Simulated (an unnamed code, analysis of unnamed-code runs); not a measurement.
# AlP (F-43m):V_P, thermodynamic levels from a 250-atom cell

Charge states of V_P in AlP (F-43m), set against the band edges. Model: a cell of 250 host atoms with 1 P taken out.

Method: place-levels on LDA runs: charge-transition levels and formation energies with image-charge correction and potential alignment at the atomic sites, in the unnamed code.

### Step 1. Starting point

The cell holds 249 atoms: 125 Al and 124 P. Its edges and angles: a = 19.211 Å, b = 19.211 Å, c = 19.211 Å, α = 60.0°, β = 60.0°, γ = 60.0°. It derives from AlP (space group F-43m). Nearest the centre at fractional (0.250, 0.650, 0.450): Al86 at 2.35 Å, Al94 at 2.35 Å, Al85 at 2.35 Å, Al134 at 2.35 Å, P46 at 3.84 Å, P95 at 3.84 Å, P38 at 3.84 Å, P36 at 3.84 Å.

The host's dielectric constants go in as inputs: 8.28 for the electrons alone, 10.40 with the ions, computed on the host (DFPT, PBEsol, on the LDA cell), and a cell off the functional's own equilibrium shifts the ionic part.

The cell's shortest repeat is 19.2 Å.

### Step 2. What was run first

Levels follow from differences of total energies between charge states, each relaxed by itself.

Random displacements of about 0.05 Å break the site symmetry at the start, so that the relaxation can reach a distorted minimum if there is one. Forces are taken at the zone centre alone. The cell holds 1 electron fewer than the neutral one, with a uniform background that keeps it neutral on the whole.

The sampling was tested on the host first: at the k-points planned (1x1x1 Gamma-centred) its energy lies 0.015 eV an atom from the dense-mesh value, under the bound of 0.02 eV set for this test; that bounds the host's error, not the defect's.

One state's input; the others differ in charge, spin, start and seed, and in occupations where the table says so.

qp1.relax_smeared/input.yaml

```yaml
crystal:
  lattice:
    - [0.0, 2.71687459, 2.71687459]
    - [2.71687459, 0.0, 2.71687459]
    - [2.71687459, 2.71687459, 0.0]
  atoms:
    - { symbol: Al, position: [0.0, 0.0, 0.0] }
    - { symbol: P, position: [0.25, 0.25, 0.25] }
  supercell: [5, 5, 5]
  defects: [{ vacancy: 85 }]
total_charge: 1
basis:
  ecutwfc: 420
  xc_grid: 2
hamiltonian:
  xc: lda
kpoints:
  mp_grid: { grid: [1, 1, 1] }
scf:
  occupations: { method: fermi_dirac, width: 0.01 }
  max_iter: 80
output:
  forces: true
  charged_corrections: { epsilon: 8.28, static_epsilon: 10.4 }
relax:
  f_tol: 0.01
  max_steps: 80
  random_displacement: { amplitude: 0.05, seed: 7 }
checkpoint:
  write: "../qp1.relax_smeared.run"
  compress: false
  write_wavefunctions: true
  write_every: 100000
```

Started as:

```sh
$ dft run input.yaml --threads 4 --pin off --max-ram 18841MiB --backend cpu --events-out ev --progress --plain --runs-dir out
```

The run of this state that the levels use, under LDA:

qp1.point/input.yaml

```yaml
crystal:
  checkpoint: "../qp1.relax_smeared.run"
  host: checkpoint
total_charge: 1
basis:
  ecutwfc: 420
  xc_grid: 2
hamiltonian:
  xc: lda
kpoints:
  mp_grid: { grid: [1, 1, 1] }
scf:
  occupations: { method: fermi_dirac, width: 0.01 }
  max_iter: 80
output:
  forces: true
  eigenvalues: true
  charged_corrections:
    epsilon: 8.28
    static_epsilon: 10.4
    defect_position: [0.25, 0.65, 0.45]
  eigenstates: { localisation: true }
  populations: true
  band_densities: [{ bands: [v1, v1] }, { bands: [c1, c1] }]
  write_density: true
  write_potential: true
  volumetric_format: npy
checkpoint:
  write: "../qp1.point.run"
  compress: false
  write_wavefunctions: false
  write_every: 100000
```

Relaxations under LDA at the zone centre alone; times on 4 threads of Arm Neoverse V1, shared host:

```tsv
charge	moment (μB)	occupations	outcome	steps	largest displacement against the far atoms (Å)	time
+1	0	fermi-dirac	converged	5	0.07	9.5 min
0	1	fermi-dirac	converged	6	0.07	25 min
```

Single points under LDA at the zone centre alone; times on 4 threads of Arm Neoverse V1, shared host:

```tsv
charge	moment (μB)	occupations	outcome	time
+1	0	fermi-dirac	converged	4.3 min
0	1	fermi-dirac	converged	9.6 min
```

Distances (Å) from the ideal centre to the nearest atoms after relaxation with LDA:

```tsv
charge	moment (μB)	1.	2.	3.	4.	5.	6.
0	1	Al 2.28	Al 2.29	Al 2.29	Al 2.29	P 3.80	P 3.80
+1	0	Al 2.28	Al 2.28	Al 2.29	Al 2.29	P 3.80	P 3.80
```

### Step 3. Placing the levels, LDA

A charged cell interacts with its images and the background, and its potential has another zero than the host's. place-levels removes the first by a point-charge model, screened by the static dielectric constant since the ions have relaxed around the charge, and the second by comparing potentials at atoms far from the defect.

The host is a run of the defect-free crystal in the same cutoffs, grids and k-points, so that basis and sampling errors cancel in part in the differences. The host is run in a cell of 2 atoms on a matching mesh. Its band edges are searched through the zone by a band path, so the gap is smaller than, or equal to, that on the mesh. Chemical potentials are energies per atom of P (black phosphorus), run with the same functional and cutoff.

levels.point.yaml

```yaml
host:
  run: host.point.run
states: [qp1.point.run, q0_M1.point.run]
geometry_from:
  qp1.point.run: qp1.relax_smeared.run
  q0_M1.point.run: q0_M1.relax_smeared.run
chemical_potentials:
  P:
    energy: -725.958304
    dataset: <sha256 of the dataset>
epsilon: 8.28
static_epsilon: 10.4
vertical:
  - { from: qp1.point.run, to: qp1.point_neutral.run }
```

Started as:

```sh
$ dft place-levels levels.point.yaml -- --threads 4 --pin off --max-ram 18841MiB
```

Numbers of over 12 decimals in the logs are rounded to 6 here.

The program printed:

```text
[... repeated set-up lines and file paths are left out, and long positions are rounded to six places ...]
(+1/0) 1.407 eV above the valence edge (+1.535 eV without the band-filling correction), 0.000 eV under the conduction edge
formation energy of charge +1: +2.688 eV with the Fermi level at the valence edge
formation energy of charge 0: +4.095 eV with the Fermi level at the valence edge
vertical +1 to 0: no energy, since no alignment is typed
  the change from vertical[0].from (qp1.point.run) to vertical[0].to (qp1.point_neutral.run): by its potential at epsilon 8.28 it stands at 0.260 0.673 0.464, with an rms radius of about 12.3 Å (7.1 7.1 7.1 Å across the planes of the cell's vectors); [...]
  edges by lda, gap 1.407 eV; the host is sampled to repeats of 19.21 Å
  the defect's cells are sampled to repeats of 19.21 Å, like sampling
  charge +1: -154277.8384 eV with its correction of +0.074 eV, at epsilon 10.4, aligned at sites: -0.0431 eV, mean over 83 atomic sites at or beyond 9.61 Å from the defect at [0.2500, 0.6500, 0.4500], with +0.000000 for the charge's moments and without [...]
  charge 0: +0.000 eV for its dipole among its images, +0.000 omitted
  states[1] (q0_M1.point.run): levels filled in part (TS 0.024 eV): its energy is of no whole electron's
  of states[0] (qp1.point.run): it parts from the run at its places by a charge that spreads by about 7.1 Å along one vector (2.7 Å or more is wide), by its potential at epsilon 8.28, taken for that of held ions (one typed too small widens it), where the cell [...]
  of states[1] (q0_M1.point.run): its only k-point is the zone centre, where a defect's energies can be off by tenths of an eV or more: see "From the zone centre to a mesh" in the quickstart; [...]
  of vertical[0].from (qp1.point.run): its only k-point is the zone centre, where a defect's energies can be off by tenths of an eV or more: see "From the zone centre to a mesh" in the quickstart; [...]
  vertical[0].to (qp1.point_neutral.run): levels filled in part (TS 0.025 eV): its energy is of no whole electron's
  of vertical[0].to (qp1.point_neutral.run): its only k-point is the zone centre, where a defect's energies can be off by tenths of an eV or more: see "From the zone centre to a mesh" in the quickstart
```

Wall time 0.54 s (4 threads of Arm Neoverse V1, shared host).

Levels between the charges placed, in eV above the valence top:

```tsv
	gap (eV)	(+1/0)
LDA	1.41	1.41
```

Corrections by state:

```tsv
charge	moment (μB)	image terms and alignment (eV)	band filling (eV)	ε used	over the lowest of its charge, as the program ranks them, band filling apart (eV)
+1	0.0	0.074	-	10.40	0.000
0	1.0	0.000	-0.128	-	0.000
```

The charged structures listed were also run neutral, and place-levels reads from each pair, by the potential or the spins, how wide the charge is by which they differ; that can be the carrier of either run.

```tsv
charge	rms radius (Å)	spread where it is widest against the cell (Å)	wide from (Å)	reading
+1	12.3	7.15	2.72	wide
```

The neutral runs of these pairs need not share the spin of the lowest neutral state, and very wide values only mean spread over the cell.

From the program's caveats on the states, each cut to its opening words:

- charge +1: it parts from the run at its places by a charge that spreads by about 7.1 Å along one vector (2.7 Å or more is wide), by its potential at epsilon 8.28, taken [...]
- charge +1, 0 (1 μB): its only k-point is the zone centre, where a defect's energies can be off by tenths of an eV or more
- charge 0 (1 μB): a band-filling correction moves a carrier to the host's band edge, which changes its energy by -0.128 eV

Formation energies (eV), elemental references (Δμ(P) = 0.00 eV):

```tsv
charge	Fermi level at the valence top	at the conduction bottom
+1	2.69	4.09
0	4.09	4.09
```

### Step 4. Outcome

```
gap of the host                                                             : 1.41 eV (LDA)
level (plus 1/0)                                                            : 1.41 eV above the valence top, at the conduction bottom (1.53 eV above the valence top without the band-filling term)
lowest of the charges placed, just above the valence top (0.02 eV)          : +1
lowest of the charges placed, just below the conduction bottom (0.02 eV)    : +1
lowest formation energy at mid-gap of the charges run, elemental references : 3.39 eV
```

Of the charges placed (0 and +1), +1 is the lowest from 0.02 eV above the valence top to 0.02 eV below the conduction bottom, a gap of 1.41 eV. Charges above +1 and below 0 were not placed, so these runs say nothing of levels that involve them. States placed: +1 at 0 μB; 0 at 1 μB. Other spin states or structures, where not listed, weren't placed. The program finds carriers beyond a band edge of the host and adds a band-filling term at charge 0 (-0.13 eV); steps to such a charge show no bound level, and a defect level inside a band would be read the same way. Limits: LDA makes the gap too small and tends to spread out bound carriers.

[Logs are printed without paths, hosts, clocks, repeated set-up lines and the standing remarks that a program may print on its own settings, such as how far it seeks lower states.]

[Hosts, paths, dates, database ids (printed as entryN), source tags and the programs' standing remarks are cut or masked in the printed files.]

[Where a table of states has a column of steps, it counts the stored structures, which are thinned; the runs took as many ionic steps or more.]

[A defect's name tells the site on which it was built; relaxed atoms can leave that site.]

[For some hosts the program warned that the k-mesh of the response run may be too coarse for force constants and the static dielectric constant; such warnings are not shown here.]
